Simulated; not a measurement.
## Preparing Si3N4 (P6_3/m) as a host crystal

Aim: the runs on the perfect crystal Si3N4 (P6_3/m) that a defect calculation needs first.

Calculated with an electronic-structure code; plane-wave PAW DFT, PBEsol; single point of the host's primitive cell on a dense mesh; PAW set soft_1, in the first sound run; inputs show where later runs differ.

### Step 1. The starting structure

The structure is hexagonal, space group P6_3/m (No. 176). Conventional cell: a = 7.396 Å, b = 7.396 Å, c = 2.823 Å, α = 90.00°, β = 90.00°, γ = 120.00°. Si has 4 N at 1.68 to 1.69 Å nearest. Nearest to N lie 3 Si at 1.68 Å. Nearest to N lie 3 Si at 1.69 Å. Farther neighbours and most contacts between anions are not listed.

Structure file:

```xyz
14
Lattice="7.3957 0.0000 0.0000 -3.6979 6.4049 0.0000 0.0000 0.0000 2.8229" Properties=species:S:1:pos:R:3 pbc="T T T"
Si   -1.3355    5.2908    2.1172
Si    2.1460    1.4888    0.7057
Si    3.9142    3.8020    0.7057
Si   -0.2163    2.6029    2.1172
Si    1.5519    4.9161    2.1172
Si    5.0334    1.1141    0.7057
N     0.0000    4.2699    2.1172
N     3.6979    2.1350    0.7057
N     4.6992    4.2912    2.1172
N    -1.3667    6.2152    0.7057
N     2.3680    4.4809    0.7057
N     1.3298    1.9240    2.1172
N    -1.0013    2.1137    0.7057
N     5.0646    0.1897    2.1172
```

### Step 2. Primitive cell on a dense mesh

A dense mesh gives the host's converged energy, against which the supercell's sampling is tested.

Input file dense/input.yaml:

```yaml
crystal:
  lattice:
    - [7.3957235371, 0.0, 0.0]
    - [-3.6978617686, 6.4048844625, 0.0]
    - [0.0, 0.0, 2.8229481026]
  atoms:
    - { symbol: Si, position: [0.2324454814, 0.8260559098, 0.75] }
    - { symbol: Si, position: [0.4063895716, 0.2324454814, 0.25] }
    - { symbol: Si, position: [0.8260559098, 0.5936104284, 0.25] }
    - { symbol: Si, position: [0.1739440902, 0.4063895716, 0.75] }
    - { symbol: Si, position: [0.5936104284, 0.7675545186, 0.75] }
    - { symbol: Si, position: [0.7675545186, 0.1739440902, 0.25] }
    - { symbol: "N", position: [0.3333333333, 0.6666666667, 0.75] }
    - { symbol: "N", position: [0.6666666667, 0.3333333333, 0.25] }
    - { symbol: "N", position: [0.9703841152, 0.6699911715, 0.75] }
    - { symbol: "N", position: [0.3003929436, 0.9703841152, 0.25] }
    - { symbol: "N", position: [0.6699911715, 0.6996070564, 0.25] }
    - { symbol: "N", position: [0.3300088285, 0.3003929436, 0.75] }
    - { symbol: "N", position: [0.0296158848, 0.3300088285, 0.25] }
    - { symbol: "N", position: [0.6996070564, 0.0296158848, 0.75] }
basis:
  ecutwfc: 420
  xc_grid: 2
hamiltonian:
  xc: pbesol
  pseudopotentials: { kind: paw, paw: { folder: soft_1 }, xc_functional: pbe }
kpoints:
  mp_grid: { grid: [5, 5, 10] }
scf:
  occupations: { method: fermi_dirac, width: 0.01 }
  max_iter: 80
```

The run is started by

```sh
dft run input.yaml --threads 4 --pin off --max-ram 15073MiB --backend cpu --events-out ev --progress --plain --runs-dir out
```

Numbers of over 12 decimals in the logs are rounded to 6 here.

What it wrote:

```text
Engine: dft, aarch64-unknown-linux-gnu
Pseudopotentials: kind: paw
Pseudopotential: Si, paw, valence charge 4, recommended cutoff 420 eV (normal), soft_1/Si.paw
Pseudopotential: N, paw, valence charge 5, recommended cutoff 420 eV (normal), soft_1/N.paw
Functional definition: PBEsol
  exchange = pbesol_x
  correlation = pbesol_c
Crystal: 14 atoms, lattice volume = 133.720 Å³
Basis set: ecut = 420 eV, 2661 PW (Γ), exchange–correlation on 100×100×40 points (8 copies of the dense FFT grid, shifted against one another)
Bands: 46, of which v1, the nominal top of the filled ones, is band 32 counted from 1 (31 counted from 0)
Symmetry: 12 space group operations
Space group: P63/m (ITA 176), of the structure as read, at distance tolerance 5.1e-5 Å
k-points: 30 of 250
Non-local potential: Si, projectors of the file, l = 0: 2, l = 1: 2, l = 2: 1
Non-local potential: N, projectors of the file, l = 0: 2, l = 1: 2, l = 2: 1
PAW form: soft (Blöchl's): semilocal exchange-correlation on the pseudo side does not see the compensation charge
PAW frozen core: Si, regenerated for the run's functional, and the local potential with it (the file was generated under x = pbe(κ = 0.804, μ = 0.219515), c = pbe(β = 0.066725))
PAW frozen core: N, regenerated for the run's functional, and the local potential with it (the file was generated under x = pbe(κ = 0.804, μ = 0.219515), c = pbe(β = 0.066725))
PAW one-centre angular grid: Si, 110 points (default); XC on 64 Gauss nodes
PAW one-centre angular grid: N, 110 points (default); XC on 64 Gauss nodes
Initial density: superposition of atomic densities (chi_scale 0.1, normalization cell, long waves kept (reshape's long-wave potential 0.02 eV rms))
Initial wavefunctions: pseudopotential atomic-orbital guess
Functional: x = pbesol(κ = 0.804, μ = 0.123457), c = pbesol(β = 0.046)
SCF iter   1: F=—  HF=-6785.315085 eV  |F-HF|=—  |Δ(HF+E_count)|=         —  Δρ=1.68e-1  dr2=3.76e1  ethr=3.10e-3  ⟨swp⟩=7.0  Hψ=6798  notcnv=0  defer=35
preconditioner: auto → Resta (q_TF=auto, 2.413 Å⁻¹)  ε∞=3.5  [insulator: Δε(μ)=6.812 eV  Ē_g=16.321 eV  σ=0.010 eV  W_gap=1.00  n_scr=20 (ndim 8)  ℏωp=25.7 eV  f_vac=0.003  D(μ)=0.00/eV (n_scr^D=0)  ε∞_Penn≈3.5]
SCF iter   2: F=—  HF=-6773.392031 eV  |F-HF|=—  |Δ(HF+E_count)|=    1.19e1  Δρ=5.25e-2  dr2=2.32e0  ethr=3.10e-3  ⟨swp⟩=3.3  Hψ=3625  notcnv=0  defer=258
SCF iter   3: F=—  HF=-6772.875998 eV  |F-HF|=—  |Δ(HF+E_count)|=   5.16e-1  Δρ=2.48e-2  dr2=4.59e-1  ethr=3.10e-3  ⟨swp⟩=2.8  Hψ=2148  notcnv=0  defer=258
SCF iter   4: F=—  HF=-6772.796433 eV  |F-HF|=—  |Δ(HF+E_count)|=   7.96e-2  Δρ=2.07e-3  dr2=6.85e-3  ethr=7.17e-4  ⟨swp⟩=3.0  Hψ=2207  notcnv=0  defer=258
SCF iter   5: F=—  HF=-6772.800728 eV  |F-HF|=—  |Δ(HF+E_count)|=   4.29e-3  Δρ=1.29e-3  dr2=2.23e-3  ethr=1.07e-5  ⟨swp⟩=3.2  Hψ=2331  notcnv=0  defer=49
automatic band count: iteration 5 solves 39 bands in place of 46: the levels show a gap, and the empty bands left out lie too high to hold charge; the band table lists the bands solved (type scf.n_extra_bands for more)
SCF iter   6: F=—  HF=-6772.800645 eV  |F-HF|=—  |Δ(HF+E_count)|=   8.28e-5  Δρ=3.00e-4  dr2=1.45e-4  ethr=3.48e-6  ⟨swp⟩=2.3  Hψ=2207  notcnv=0  defer=55
SCF iter   7: F=—  HF=-6772.800811 eV  |F-HF|=—  |Δ(HF+E_count)|=   1.66e-4  Δρ=8.07e-5  dr2=1.47e-5  ethr=2.26e-7  ⟨swp⟩=2.1  Hψ=2066  notcnv=0  defer=55
SCF iter   8: F=—  HF=-6772.800935 eV  |F-HF|=—  |Δ(HF+E_count)|=   1.24e-4  Δρ=1.59e-5  dr2=3.79e-7  ethr=2.30e-8  ⟨swp⟩=2.0  Hψ=2155  notcnv=0  defer=55
SCF iter   9: F=-6772.800936 eV  HF=-6772.800936 eV  |F-HF|=2.67e-9  |Δ(HF+E_count)|=   7.48e-7  Δρ=1.93e-6  dr2=3.29e-9  ethr=2.09e-10  ⟨swp⟩=3.0  Hψ=3001  notcnv=0
SCF 1 converged in 9 iterations: F = -6772.800936 eV  dr2 = 3.29e-9
  greatest PAW one-centre occupation: 0.801 electrons in one spin orbital (limit 2), on the N atom at site 7 (counted from 0), in its partial waves of l = 0
SCF converged after 9 iterations
Free energy (F): -6772.800936 eV
Harris-Foulkes:  -6772.800936 eV  (|F-HF|=2.67e-9)
Internal energy: -6772.800936 eV  (E = F + TS)
E sigma→0 (E₀):  -6772.800936 eV
Fermi energy:    11.531052 eV
--- Per-component energies (eV) ---
  E_band       = 108.987379
  E_kinetic    = 1363.912632
  E_local      = -1965.263014  (includes V_loc(G=0)·N_el)
  E_nonlocal   = 416.904065
  E_hartree    = 696.737308
  E_xc         = -830.427789
  E_vxc        = -917.558337  (∫ρ·V_xc dr)
  E_paw        = -3981.874461  (= ΣΔE_a)
  E_vpaw       = -182.491455  (= ΣTr[D̂ρ^β])
  E_aug_tail   = 0.007823  (compensation charges beyond the density's cutoff)
  E_ewald      = -2473.211656
  E_core_change = 0.414155  (= ΣΔE_core)
  E_smearing   = -0.000000  (= −TS)
  E_closure    = 0.000000  (closes the sum)
  Σ components = -6772.800936   (vs F -6772.800936, Δ=0.00e0)
```

The job ended after 2.4 s (4 threads of Arm Neoverse V2, shared host; peak memory 0.5 GiB).

In the SCF lines HF is the Harris–Foulkes energy and dr2 the Hartree energy of the density residual, in eV; the loop may stop once dr2 is under the threshold and the program's other checks hold. Hψ counts applications of the Hamiltonian.

### Step 3. Self-consistent run

This step: plane-wave PAW DFT, PBEsol; single point of the defect-free supercell, a test of its k-points; PAW set soft_1.

System of this step: Si3N4 (P6_3/m). The cell holds 126 atoms: 54 Si and 72 N. Cell: a = 12.810 Å, b = 12.810 Å, c = 8.469 Å, α = 90.0°, β = 90.0°, γ = 120.0°.

Input file pristine.sampling/input.yaml:

```yaml
crystal:
  lattice:
    - [11.0935853057, 6.4048844625, 0.0]
    - [-11.0935853057, 6.4048844625, 0.0]
    - [0.0, 0.0, 8.4688443078]
  atoms:
    - { symbol: Si, position: [0.0195004637, 0.8065554461, 0.25] }
    - { symbol: Si, position: [0.3528337971, 0.4732221127, 0.25] }
    - { symbol: Si, position: [0.6861671304, 0.1398887794, 0.25] }
    - { symbol: Si, position: [0.2129450177, 0.0195004637, 0.0833333333] }
    - { symbol: Si, position: [0.546278351, 0.6861671304, 0.0833333333] }
    - { symbol: Si, position: [0.8796116843, 0.3528337971, 0.0833333333] }
    - { symbol: Si, position: [0.1398887794, 0.453721649, 0.0833333333] }
    - { symbol: Si, position: [0.4732221127, 0.1203883157, 0.0833333333] }
    - { symbol: Si, position: [0.8065554461, 0.7870549823, 0.0833333333] }
    - { symbol: Si, position: [0.1934445539, 0.2129450177, 0.25] }
    - { symbol: Si, position: [0.5267778873, 0.8796116843, 0.25] }
    - { symbol: Si, position: [0.8601112206, 0.546278351, 0.25] }
    - { symbol: Si, position: [0.1203883157, 0.6471662029, 0.25] }
    - { symbol: Si, position: [0.453721649, 0.3138328696, 0.25] }
    - { symbol: Si, position: [0.7870549823, 0.9804995363, 0.25] }
    - { symbol: Si, position: [0.3138328696, 0.8601112206, 0.0833333333] }
    - { symbol: Si, position: [0.6471662029, 0.5267778873, 0.0833333333] }
    - { symbol: Si, position: [0.9804995363, 0.1934445539, 0.0833333333] }
    - { symbol: "N", position: [0.0, 0.6666666667, 0.25] }
    - { symbol: "N", position: [0.3333333333, 0.3333333334, 0.25] }
    - { symbol: "N", position: [0.6666666667, 0.0, 0.25] }
    - { symbol: "N", position: [0.0, 0.3333333333, 0.0833333333] }
    - { symbol: "N", position: [0.3333333333, 0.0, 0.0833333333] }
    - { symbol: "N", position: [0.6666666667, 0.6666666666, 0.0833333333] }
    - { symbol: "N", position: [0.2134584289, 0.4565327427, 0.25] }
    - { symbol: "N", position: [0.5467917623, 0.1231994093, 0.25] }
    - { symbol: "N", position: [0.8801250956, 0.789866076, 0.25] }
    - { symbol: "N", position: [0.0902590196, 0.8801250956, 0.0833333333] }
    - { symbol: "N", position: [0.4235923529, 0.5467917623, 0.0833333333] }
    - { symbol: "N", position: [0.7569256863, 0.2134584289, 0.0833333333] }
    - { symbol: "N", position: [0.1231994093, 0.5764076471, 0.0833333333] }
    - { symbol: "N", position: [0.4565327427, 0.2430743137, 0.0833333333] }
    - { symbol: "N", position: [0.789866076, 0.9097409804, 0.0833333333] }
    - { symbol: "N", position: [0.210133924, 0.0902590196, 0.25] }
    - { symbol: "N", position: [0.5434672573, 0.7569256863, 0.25] }
    - { symbol: "N", position: [0.8768005907, 0.4235923529, 0.25] }
    - { symbol: "N", position: [0.1198749044, 0.210133924, 0.0833333333] }
    - { symbol: "N", position: [0.4532082377, 0.8768005907, 0.0833333333] }
    - { symbol: "N", position: [0.7865415711, 0.5434672573, 0.0833333333] }
    - { symbol: "N", position: [0.2430743137, 0.7865415711, 0.25] }
    - { symbol: "N", position: [0.5764076471, 0.4532082377, 0.25] }
    - { symbol: "N", position: [0.9097409804, 0.1198749044, 0.25] }
    - { symbol: Si, position: [0.0195004637, 0.8065554461, 0.5833333333] }
    - { symbol: Si, position: [0.3528337971, 0.4732221127, 0.5833333333] }
    - { symbol: Si, position: [0.6861671304, 0.1398887794, 0.5833333333] }
    - { symbol: Si, position: [0.2129450177, 0.0195004637, 0.4166666667] }
    - { symbol: Si, position: [0.546278351, 0.6861671304, 0.4166666667] }
    - { symbol: Si, position: [0.8796116843, 0.3528337971, 0.4166666667] }
    - { symbol: Si, position: [0.1398887794, 0.453721649, 0.4166666667] }
    - { symbol: Si, position: [0.4732221127, 0.1203883157, 0.4166666667] }
    - { symbol: Si, position: [0.8065554461, 0.7870549823, 0.4166666667] }
    - { symbol: Si, position: [0.1934445539, 0.2129450177, 0.5833333333] }
    - { symbol: Si, position: [0.5267778873, 0.8796116843, 0.5833333333] }
    - { symbol: Si, position: [0.8601112206, 0.546278351, 0.5833333333] }
    - { symbol: Si, position: [0.1203883157, 0.6471662029, 0.5833333333] }
    - { symbol: Si, position: [0.453721649, 0.3138328696, 0.5833333333] }
    - { symbol: Si, position: [0.7870549823, 0.9804995363, 0.5833333333] }
    - { symbol: Si, position: [0.3138328696, 0.8601112206, 0.4166666667] }
    - { symbol: Si, position: [0.6471662029, 0.5267778873, 0.4166666667] }
    - { symbol: Si, position: [0.9804995363, 0.1934445539, 0.4166666667] }
    - { symbol: "N", position: [0.0, 0.6666666667, 0.5833333333] }
    - { symbol: "N", position: [0.3333333333, 0.3333333334, 0.5833333333] }
    - { symbol: "N", position: [0.6666666667, 0.0, 0.5833333333] }
    - { symbol: "N", position: [0.0, 0.3333333333, 0.4166666667] }
    - { symbol: "N", position: [0.3333333333, 0.0, 0.4166666667] }
    - { symbol: "N", position: [0.6666666667, 0.6666666666, 0.4166666667] }
    - { symbol: "N", position: [0.2134584289, 0.4565327427, 0.5833333333] }
    - { symbol: "N", position: [0.5467917623, 0.1231994093, 0.5833333333] }
    - { symbol: "N", position: [0.8801250956, 0.789866076, 0.5833333333] }
    - { symbol: "N", position: [0.0902590196, 0.8801250956, 0.4166666667] }
    - { symbol: "N", position: [0.4235923529, 0.5467917623, 0.4166666667] }
    - { symbol: "N", position: [0.7569256863, 0.2134584289, 0.4166666667] }
    - { symbol: "N", position: [0.1231994093, 0.5764076471, 0.4166666667] }
    - { symbol: "N", position: [0.4565327427, 0.2430743137, 0.4166666667] }
    - { symbol: "N", position: [0.789866076, 0.9097409804, 0.4166666667] }
    - { symbol: "N", position: [0.210133924, 0.0902590196, 0.5833333333] }
    - { symbol: "N", position: [0.5434672573, 0.7569256863, 0.5833333333] }
    - { symbol: "N", position: [0.8768005907, 0.4235923529, 0.5833333333] }
    - { symbol: "N", position: [0.1198749044, 0.210133924, 0.4166666667] }
    - { symbol: "N", position: [0.4532082377, 0.8768005907, 0.4166666667] }
    - { symbol: "N", position: [0.7865415711, 0.5434672573, 0.4166666667] }
    - { symbol: "N", position: [0.2430743137, 0.7865415711, 0.5833333333] }
    - { symbol: "N", position: [0.5764076471, 0.4532082377, 0.5833333333] }
    - { symbol: "N", position: [0.9097409804, 0.1198749044, 0.5833333333] }
    - { symbol: Si, position: [0.0195004637, 0.8065554461, 0.9166666667] }
    - { symbol: Si, position: [0.3528337971, 0.4732221127, 0.9166666667] }
    - { symbol: Si, position: [0.6861671304, 0.1398887794, 0.9166666667] }
    - { symbol: Si, position: [0.2129450177, 0.0195004637, 0.75] }
    - { symbol: Si, position: [0.546278351, 0.6861671304, 0.75] }
    - { symbol: Si, position: [0.8796116843, 0.3528337971, 0.75] }
    - { symbol: Si, position: [0.1398887794, 0.453721649, 0.75] }
    - { symbol: Si, position: [0.4732221127, 0.1203883157, 0.75] }
    - { symbol: Si, position: [0.8065554461, 0.7870549823, 0.75] }
    - { symbol: Si, position: [0.1934445539, 0.2129450177, 0.9166666667] }
    - { symbol: Si, position: [0.5267778873, 0.8796116843, 0.9166666667] }
    - { symbol: Si, position: [0.8601112206, 0.546278351, 0.9166666667] }
    - { symbol: Si, position: [0.1203883157, 0.6471662029, 0.9166666667] }
    - { symbol: Si, position: [0.453721649, 0.3138328696, 0.9166666667] }
    - { symbol: Si, position: [0.7870549823, 0.9804995363, 0.9166666667] }
    - { symbol: Si, position: [0.3138328696, 0.8601112206, 0.75] }
    - { symbol: Si, position: [0.6471662029, 0.5267778873, 0.75] }
    - { symbol: Si, position: [0.9804995363, 0.1934445539, 0.75] }
    - { symbol: "N", position: [0.0, 0.6666666667, 0.9166666667] }
    - { symbol: "N", position: [0.3333333333, 0.3333333334, 0.9166666667] }
    - { symbol: "N", position: [0.6666666667, 0.0, 0.9166666667] }
    - { symbol: "N", position: [0.0, 0.3333333333, 0.75] }
    - { symbol: "N", position: [0.3333333333, 0.0, 0.75] }
    - { symbol: "N", position: [0.6666666667, 0.6666666666, 0.75] }
    - { symbol: "N", position: [0.2134584289, 0.4565327427, 0.9166666667] }
    - { symbol: "N", position: [0.5467917623, 0.1231994093, 0.9166666667] }
    - { symbol: "N", position: [0.8801250956, 0.789866076, 0.9166666667] }
    - { symbol: "N", position: [0.0902590196, 0.8801250956, 0.75] }
    - { symbol: "N", position: [0.4235923529, 0.5467917623, 0.75] }
    - { symbol: "N", position: [0.7569256863, 0.2134584289, 0.75] }
    - { symbol: "N", position: [0.1231994093, 0.5764076471, 0.75] }
    - { symbol: "N", position: [0.4565327427, 0.2430743137, 0.75] }
    - { symbol: "N", position: [0.789866076, 0.9097409804, 0.75] }
    - { symbol: "N", position: [0.210133924, 0.0902590196, 0.9166666667] }
    - { symbol: "N", position: [0.5434672573, 0.7569256863, 0.9166666667] }
    - { symbol: "N", position: [0.8768005907, 0.4235923529, 0.9166666667] }
    - { symbol: "N", position: [0.1198749044, 0.210133924, 0.75] }
    - { symbol: "N", position: [0.4532082377, 0.8768005907, 0.75] }
    - { symbol: "N", position: [0.7865415711, 0.5434672573, 0.75] }
    - { symbol: "N", position: [0.2430743137, 0.7865415711, 0.9166666667] }
    - { symbol: "N", position: [0.5764076471, 0.4532082377, 0.9166666667] }
    - { symbol: "N", position: [0.9097409804, 0.1198749044, 0.9166666667] }
basis:
  ecutwfc: 420
  xc_grid: 2
hamiltonian:
  xc: pbesol
  pseudopotentials: { kind: paw, paw: { folder: soft_1 }, xc_functional: pbe }
kpoints:
  mp_grid: { grid: [1, 1, 1], shift: [0.25, 0.25, 0.25] }
scf:
  occupations: { method: fermi_dirac, width: 0.01 }
  max_iter: 80
```

What it wrote:

```text
[...]
Crystal: 126 atoms, lattice volume = 1203.476 Å³
Basis set: ecut = 420 eV, 23609 PW (Γ), exchange–correlation on 180×180×120 points (8 copies of the dense FFT grid, shifted against one another)
Bands: 414, of which v1, the nominal top of the filled ones, is band 288 counted from 1 (287 counted from 0)
Symmetry: 18 space group operations
k-points: 1
[...]
SCF iter   1: F=—  HF=-61067.849141 eV  |F-HF|=—  |Δ(HF+E_count)|=         —  Δρ=1.68e-1  dr2=3.38e2  ethr=3.10e-3  ⟨swp⟩=7.0  Hψ=1971  notcnv=0  defer=56
[...]
SCF iter   9: F=-60955.228967 eV  HF=-60955.228967 eV  |F-HF|=1.76e-8  |Δ(HF+E_count)|=   6.56e-6  Δρ=1.94e-6  dr2=3.65e-8  ethr=1.74e-10  ⟨swp⟩=3.0  Hψ=838  notcnv=0
SCF 1 converged in 9 iterations: F = -60955.228967 eV  dr2 = 3.65e-8
[...]
SCF converged after 9 iterations
Free energy (F): -60955.228967 eV
[...]
Internal energy: -60955.228967 eV  (E = F + TS)
E sigma→0 (E₀):  -60955.228967 eV
Fermi energy:    11.561896 eV
[...]
```

Run time: 9.4 s. Hardware: 4 threads; peak memory 2.6 GiB; 36 s of CPU time.

This step gave:

- energy over dense mesh: -1.63e-4 eV/atom

(Part 1 of 3 ends here.)

[Logs are printed without paths, hosts, clocks, repeated set-up lines and the standing remarks that a program may print on its own settings, such as how far it seeks lower states.]

[Hosts, paths, dates, database ids (printed as entryN), source tags and the programs' standing remarks are cut or masked in the printed files.]

[Runs of the host that timed out are not shown.]

[For some hosts the program warned that the k-mesh of the response run may be too coarse for force constants and the static dielectric constant; such warnings are not always shown.]
